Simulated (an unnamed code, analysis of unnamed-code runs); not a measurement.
# Hyperfine coupling of the H centre (neutral interstitial F) in CaF2 (PBE0 with 0.4 exact exchange)

Subject: H centre (neutral interstitial F) in CaF2. Wanted: its hyperfine coupling, in one set-up (PBE0 with 0.4 exact exchange, 96-site cell, PBE lattice, 420 eV, k: the zone centre alone, relaxed with the hybrid). The model is a cell of 96 host atoms with 1 F put in. The isotropic coupling follows from the spin density at the nucleus, the nuclear g-factor and the total spin. The share of exact exchange is raised towards the value that wide-gap hosts need.

What was measured. 19F on the interstitial side, contact part, printed as 230 G: 644.6 MHz, by EPR (spin resonance) (quoted in “Geometry and charge distribution of H centres in the fluorite structure”, 1981, S Parker, K S Song, C R A Catlow and A M Stoneham, quoting earlier work (1974)). 19F on the lattice side, contact part, printed as 221 G: 619.4 MHz, by EPR (spin resonance) (quoted in “Geometry and charge distribution of H centres in the fluorite structure”, 1981, S Parker, K S Song, C R A Catlow and A M Stoneham, quoting earlier work (1974)).

Main program and level: unnamed code; plane-wave PAW DFT, PBE0 form with 0.4 exact exchange; relaxation of all atoms of a defect supercell.

In doubt: the hybrid run may have settled on a false gap or state (step 2), so the values of those runs are not to be relied on.

## 1. The starting structure

The cell holds 97 atoms: 32 Ca and 65 F. Its edges and angles: a = 11.021 Å, b = 11.021 Å, c = 11.021 Å, α = 90.0°, β = 90.0°, γ = 90.0°. It derives from CaF2 (space group Fm-3m). Nearest the centre at fractional (0.333, 0.333, 0.333): F97 at 0.81 Å, F12 at 1.16 Å, Ca50 at 2.25 Å, Ca27 at 2.25 Å, Ca16 at 2.25 Å, F6 at 2.38 Å, F7 at 2.38 Å, F8 at 2.38 Å.

The host's primitive cell comes from a first run (plane-wave PAW DFT, PBE; relaxation of the host's cell and atoms): vectors of 3.896, 3.896 and 3.896 Å. That is 13.94 Å³ an atom, 2.7 % over the diffraction cell's volume. The supercell is built on it.

## 2. Relaxation, charge 0

Every later number rests on the structure around the defect, so the atoms are relaxed at the host's lattice first.

relax/input.yaml

```yaml
relax:
  f_tol: 0.02
  max_steps: 80
  escape_saddle: false
crystal:
  lattice:
    - [11.02087307, 0.0, 0.0]
    - [0.0, 11.02087307, 0.0]
    - [0.0, 0.0, 11.02087307]
  atoms:
    - { symbol: Ca, position: [0.0, 0.0, 0.0] }
    - { symbol: Ca, position: [0.0, 0.25, 0.25] }
    - { symbol: Ca, position: [0.25, 0.0, 0.25] }
    - { symbol: Ca, position: [0.25, 0.25, 0.0] }
    - { symbol: F, position: [0.125, 0.125, 0.125] }
    - { symbol: F, position: [0.125, 0.375, 0.375] }
    - { symbol: F, position: [0.375, 0.125, 0.375] }
    - { symbol: F, position: [0.375, 0.375, 0.125] }
    - { symbol: F, position: [0.125, 0.125, 0.375] }
    - { symbol: F, position: [0.125, 0.375, 0.125] }
    - { symbol: F, position: [0.375, 0.125, 0.125] }
    - { symbol: F, position: [0.39333793, 0.39333793, 0.39333793] }
[... 3 atom lines left out ...]
    - { symbol: Ca, position: [0.25, 0.25, 0.5] }
    - { symbol: F, position: [0.125, 0.125, 0.625] }
[... 2 atom lines left out ...]
    - { symbol: F, position: [0.375, 0.375, 0.625] }
[... 1 atom line left out ...]
    - { symbol: F, position: [0.125, 0.375, 0.625] }
    - { symbol: F, position: [0.375, 0.125, 0.625] }
    - { symbol: F, position: [0.375, 0.375, 0.875] }
[... 2 atom lines left out ...]
    - { symbol: Ca, position: [0.25, 0.5, 0.25] }
[... 1 atom line left out ...]
    - { symbol: F, position: [0.125, 0.625, 0.125] }
[... 1 atom line left out ...]
    - { symbol: F, position: [0.375, 0.625, 0.375] }
[... 1 atom line left out ...]
    - { symbol: F, position: [0.125, 0.625, 0.375] }
[... 1 atom line left out ...]
    - { symbol: F, position: [0.375, 0.625, 0.125] }
    - { symbol: F, position: [0.375, 0.875, 0.375] }
    - { symbol: Ca, position: [0.0, 0.5, 0.5] }
[... 1 atom line left out ...]
    - { symbol: Ca, position: [0.25, 0.5, 0.75] }
    - { symbol: Ca, position: [0.25, 0.75, 0.5] }
    - { symbol: F, position: [0.125, 0.625, 0.625] }
[... 5 atom lines left out ...]
    - { symbol: F, position: [0.375, 0.625, 0.625] }
[... 2 atom lines left out ...]
    - { symbol: Ca, position: [0.5, 0.25, 0.25] }
[... 2 atom lines left out ...]
    - { symbol: F, position: [0.625, 0.125, 0.125] }
    - { symbol: F, position: [0.625, 0.375, 0.375] }
[... 2 atom lines left out ...]
    - { symbol: F, position: [0.625, 0.125, 0.375] }
    - { symbol: F, position: [0.625, 0.375, 0.125] }
[... 1 atom line left out ...]
    - { symbol: F, position: [0.875, 0.375, 0.375] }
    - { symbol: Ca, position: [0.5, 0.0, 0.5] }
    - { symbol: Ca, position: [0.5, 0.25, 0.75] }
[... 1 atom line left out ...]
    - { symbol: Ca, position: [0.75, 0.25, 0.5] }
[... 5 atom lines left out ...]
    - { symbol: F, position: [0.625, 0.375, 0.625] }
[... 2 atom lines left out ...]
    - { symbol: Ca, position: [0.5, 0.5, 0.0] }
    - { symbol: Ca, position: [0.5, 0.75, 0.25] }
    - { symbol: Ca, position: [0.75, 0.5, 0.25] }
[... 1 atom line left out ...]
    - { symbol: F, position: [0.625, 0.625, 0.125] }
[... 3 atom lines left out ...]
    - { symbol: F, position: [0.625, 0.625, 0.375] }
[... 3 atom lines left out ...]
    - { symbol: Ca, position: [0.5, 0.5, 0.5] }
[... 11 atom lines left out ...]
    - { symbol: F, position: [0.290438, 0.290438, 0.290438] }
basis:
  ecutwfc: 420
  xc_grid: 2
hamiltonian:
  xc: { preset: pbe0, exx: 0.4 }
kpoints:
  mp_grid: { grid: [1, 1, 1] }
magnetization:
  spin_polarized: true
  initial_magnetization: 1
  spin_locking: { lock_magnetization: hard }
scf:
  occupations: { method: fermi_dirac, width: 0.01 }
  max_iter: 120
output:
  forces: true
checkpoint:
  write: "../relax.run"
  compress: false
  write_wavefunctions: true
  write_every: 100000
```

Command:

```
$ dft run input.yaml --threads 32 --pin off --max-ram 131891MiB --backend cuda --events-out ev --progress --plain --runs-dir out
```

Numbers of over 12 decimals in the logs are rounded to 6 here.

Log:

```text
Engine: dft, aarch64-unknown-linux-gnu
[...]
Pseudopotential: Ca, paw, valence charge 10, recommended cutoff 420 eV (normal), Ca.paw
Pseudopotential: F, paw, valence charge 7, recommended cutoff 420 eV (normal), F.paw
Functional definition: unnamed
[...]
Crystal: 97 atoms, lattice volume = 1338.591 Å³
Basis set: ecut = 420 eV, 26145 PW (Γ), exchange–correlation on 150×150×150 points (8 copies of the dense FFT grid, shifted against one another)
Bands: 485, of which v1, the nominal top of the filled ones, is band 388 counted from 1 (387 counted from 0)
[...]
Space group: R3m (ITA 160), of the structure as read, at distance tolerance 1.1e-4 Å
[...]
k-points: 1
[...]
Functional: x = pbe(κ = 0.804, μ = 0.219515), c = pbe(β = 0.066725), warm-up for x = 0.6 pbe(κ = 0.804, μ = 0.219515) + 0.4 exact, c = pbe(β = 0.066725)
[...]
relax step   8: F+E_penalty+E_count = -110932.91807858 eV  Δ(F+E_penalty+E_count) = -8.213e-3 eV  max|allowed force component| = 1.342e-2 eV/Å  Δτ_max = 0.0253 Å  (19 SCF iters, accepted)
hybrid SCF converged: 3 outer / 19 inner (+0 warm-up), last move |dexx| = 1.36e-7 eV, tail = 4.18e-9 eV
Magnetization: 1.0000 μB (388.0000 up, 387.0000 down)
Absolute magnetization: 1.1555 μB (∫|ρ↑−ρ↓|, with the PAW one-centre terms)
[...]
Free energy (F): -110932.918079 eV
[...]
Fermi energy:    3.048619 (↑ 5.747238, ↓ 3.045845) eV
--- Per-component energies (eV) ---
[...]
--- Forces (eV/Å), atoms counted from 1 ---
[...]
--- Band table (eV) ---
[...]
--- Relaxed structure (8 steps of the walk, 7 accepted, 0 SCFs on fresh bases) ---
[...]
```

Elapsed: 74 s, on 1 × NVIDIA GB200 with 32 threads of Arm Neoverse V2, shared host; peak memory 2.5 GiB; 3.1 min of CPU time.

Relaxation path:

```
step  energy less that of the first step (eV)  largest force component (eV/Å)
   1                                   0.0000                          1.6019
   2                                  -0.5032                          0.7846
   3                                  -0.6474                          0.6404
   4                                  -0.7453                          0.3162
   5                                  -0.7769                          0.0549
   6                                  -0.7769                          0.0552
   7                                  -0.7612                          0.1814
   8                                  -0.7851                          0.0134
```

Relaxation step 7 was tried and not accepted.

The atoms that moved most (Å):

```
atom      dx      dy      dz  length
 F12  -0.248  -0.248  -0.248   0.430
 F97  -0.215  -0.215  -0.215   0.373
  F6  -0.131   0.079   0.079   0.172
  F7   0.079  -0.131   0.079   0.172
  F8   0.079   0.079  -0.131   0.172
 F31   0.005  -0.084   0.005   0.084
 F54  -0.084   0.005   0.005   0.084
 F20   0.005   0.005  -0.084   0.084
```

Neighbours of F97 at the end:

```
atom  distance (Å)
 F12         1.907
  F6         2.456
  F7         2.456
  F8         2.456
Ca16         2.581
Ca50         2.581
Ca27         2.581
 F11         2.612
 F10         2.612
  F9         2.612
```

Read from the output:

```yaml
free_energy: -110932.9181 eV
total_moment: 1 μB
integral_of_the_absolute_spin_density: 1.155 μB
spin_contamination: 0.007371
```

The relaxation ends 8.1 meV an atom lower, with a largest force component of 0.013 eV/Å.

## 3. Contact spin densities

The relaxed structure is kept, and the final numbers are taken at the final level and k-points.

This step: plane-wave PAW DFT, PBE0 form with 0.4 exact exchange; single point of a defect supercell.

point/input.yaml

```yaml
crystal:
  lattice:
    - [11.02087307, 0.0, 0.0]
    - [0.0, 11.02087307, 0.0]
    - [0.0, 0.0, 11.02087307]
  atoms:
    - { symbol: Ca, position: [0.001675261, 0.001675261, 0.001675261] }
    - { symbol: Ca, position: [0.000405161, 0.252418264, 0.252418264] }
[... 3 atom lines left out ...]
    - { symbol: F, position: [0.113090321, 0.382150192, 0.382150192] }
    - { symbol: F, position: [0.382150192, 0.113090321, 0.382150192] }
    - { symbol: F, position: [0.382150192, 0.382150192, 0.113090321] }
[... 3 atom lines left out ...]
    - { symbol: F, position: [0.370785116, 0.370785116, 0.370785116] }
[... 3 atom lines left out ...]
    - { symbol: Ca, position: [0.245401729, 0.245401729, 0.502302415] }
[... 3 atom lines left out ...]
    - { symbol: F, position: [0.375492734, 0.375492734, 0.617404214] }
[... 6 atom lines left out ...]
    - { symbol: Ca, position: [0.245401729, 0.502302415, 0.245401729] }
[... 3 atom lines left out ...]
    - { symbol: F, position: [0.375492734, 0.617404214, 0.375492734] }
[... 18 atom lines left out ...]
    - { symbol: Ca, position: [0.502302415, 0.245401729, 0.245401729] }
[... 3 atom lines left out ...]
    - { symbol: F, position: [0.617404214, 0.375492734, 0.375492734] }
[... 30 atom lines left out ...]
    - { symbol: Ca, position: [0.503898953, 0.503898953, 0.503898953] }
[... 11 atom lines left out ...]
    - { symbol: F, position: [0.270888361, 0.270888361, 0.270888361] }
basis:
  ecutwfc: 420
  xc_grid: 2
hamiltonian:
  xc: { preset: pbe0, exx: 0.4 }
kpoints:
  mp_grid: { grid: [1, 1, 1] }
magnetization:
  spin_polarized: true
  initial_magnetization: 1
  spin_locking: { lock_magnetization: hard }
scf:
  occupations: { method: fermi_dirac, width: 0.01 }
  max_iter: 120
output:
  forces: true
  efg: {}
  eigenvalues: true
checkpoint:
  read: "../relax.run"
```

Log:

```text
[...]
Crystal: 97 atoms, lattice volume = 1338.591 Å³
Basis set: ecut = 420 eV, 26145 PW (Γ), exchange–correlation on 150×150×150 points (8 copies of the dense FFT grid, shifted against one another)
Bands: 485, of which v1, the nominal top of the filled ones, is band 388 counted from 1 (387 counted from 0)
[...]
k-points: 1
[...]
SCF iter   1: F=—  HF=-110932.918079 eV  |Δ(HF+E_count)|=         —  Δρ=2.87e-7 (↑2.87e-7 ↓2.48e-7)  dr2=1.20e-9  dr2_m=1.69e-10  M=1.000 μB ∫|m|=1.152 μB sched 1.00e-12)  Hψ=4467
[...]
hybrid outer 2: dexx = +6.047e-11 eV, tail = 4.20e-10 eV, Δε = 2.60e-5 eV (about 5.12e-5 eV left of the loop's levels), ΔF = 1.94e-5 eV/Å (tail 4.34e-4)
[...]
Magnetization: 1.0000 μB (388.0000 up, 387.0000 down)
Absolute magnetization: 1.1555 μB (∫|ρ↑−ρ↓|, with the PAW one-centre terms)
[...]
Free energy (F): -110932.918079 eV
[...]
Fermi energy:    3.048614 (↑ 5.747238, ↓ 3.045841) eV
[...]
--- Forces (eV/Å), atoms counted from 1 ---
[...]
--- PAW observables at the nuclei: V_zz in 10²¹ V/m², potentials from the cell's mean, atoms counted from 1 ---
[...]
--- Band table (eV) ---
[...]
```

Elapsed: 13 s, on 1 × NVIDIA GB200 with 32 threads; peak memory 2.7 GiB.

This step gave:

| Quantity | Value |
| --- | --- |
| free energy | -110932.9181 eV |
| total moment | 1 μB |
| integral of the absolute spin density | 1.155 μB |
| spin contamination | 0.007371 |

The largest moments in the atoms' spheres: F97 0.66, F12 0.30, F5 0.01, F9 0.00, F11 0.00, F10 0.00 μB.

Contact couplings A = (2/3) μ0 ge μB gN μN ρs / (2S h), for each element's most abundant magnetic isotope:

```
atom  isotope  distance from the centre (Å)  contact spin density (e/Å³)  A (MHz)
 F12      19F                          0.73                         1.09    679.4
 F97      19F                          1.18                        0.802    500.2
  F5      19F                          3.91                       0.0352     21.9
  F6      19F                          2.54                      -0.0171    -10.7
  F7      19F                          2.54                      -0.0171    -10.7
  F8      19F                          2.54                      -0.0171    -10.7
  F9      19F                          3.32                      0.00577      3.6
 F10      19F                          3.32                      0.00577      3.6
 F11      19F                          3.32                      0.00577      3.6
 F20      19F                          3.21                      0.00430      2.7
```

## 4. Outcome

* 19F on the interstitial side, contact part: 500.2 MHz
* 19F on the lattice side, contact part: 679.4 MHz
* integral of the absolute spin density: 1.16 μB
* time of the whole chain: 90 s on 32 threads and a graphics card

**Reading.** 19F on the interstitial side, contact part: computed 500.2 MHz, measured 644.6 MHz; 144.4 MHz (22 %) below the measurement. 19F on the lattice side, contact part: computed 679.4 MHz, measured 619.4 MHz; 60.0 MHz (10 %) above the measurement. Only the isotropic (Fermi contact) part is computed, with core polarisation; no vibrational averaging. Limits: the zone centre alone is a coarse sampling for this cell.

[Logs are printed without paths, hosts, clocks, repeated set-up lines and the standing remarks that a program may print on its own settings, such as how far it seeks lower states.]

[Hosts, paths, dates, database ids (printed as entryN), source tags and the programs' standing remarks are cut or masked in the printed files.]

[For some hosts the program warned that the k-mesh of the response run may be too coarse for force constants and the static dielectric constant; such warnings are not shown here.]
